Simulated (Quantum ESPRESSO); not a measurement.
Records of electronic-structure calculations.

## Energy-loss spectra of AlN at finite momentum

It takes space group F-43m (No. 216, cubic). Conventional cell: a = 4.368 Å, b = 4.368 Å, c = 4.368 Å, α = 90.00°, β = 90.00°, γ = 90.00°. Nearest to Al lie 4 N at 1.89 Å. Nearest to N lie 4 Al at 1.89 Å. Farther neighbours and most contacts between anions are not listed.

| Quantity | Value |
| --- | --- |
| method | DFT, PBE, plane waves with norm-conserving potentials (PseudoDojo 0.4.1), scalar-relativistic, Liouville-Lanczos linear response at finite momentum transfer (and 1 further level or step) |
| program | Quantum ESPRESSO 7.5 |
| settings of one run | response mesh 12×12×12, line width 0.5 eV, cutoff 90 Ry, momentum 0.15 Å⁻¹ |
| cost | 6 runs, 29 min in all on 4 MPI ranks of Arm Neoverse V1, shared host (the runs of this entry) |
| notes | The window ends at 40 eV, and stronger loss can lie above it. Excitons are missing, and the PBE gap shifts the onset of loss. |
| centre of weight of the strongest loss peak in the window (loss function, TDDFT, q = 0.15 per Å) | 21.4 eV |
| centre of weight of the strongest loss peak in the window (loss at larger momentum, q = 0.30 per Å) | 21.5 eV |
| centre of weight of the strongest loss peak in the window (loss at larger momentum, q = 0.45 per Å) | 21.6 eV |
| centre of weight of the strongest loss peak in the window (loss at larger momentum, q = 0.60 per Å) | 22.0 eV |

The centre of weight of the loss peak moves most in “loss at larger momentum” (+3 %) and “loss at larger momentum” (+1 %). It changes by under 1 % in “loss at larger momentum”. At q = 0.15 Å⁻¹ the loss function has distinct maxima near 21.2 eV. 

[Hosts, paths, dates, database ids (printed as entryN), source tags and the programs' standing remarks are cut or masked in the printed files.]
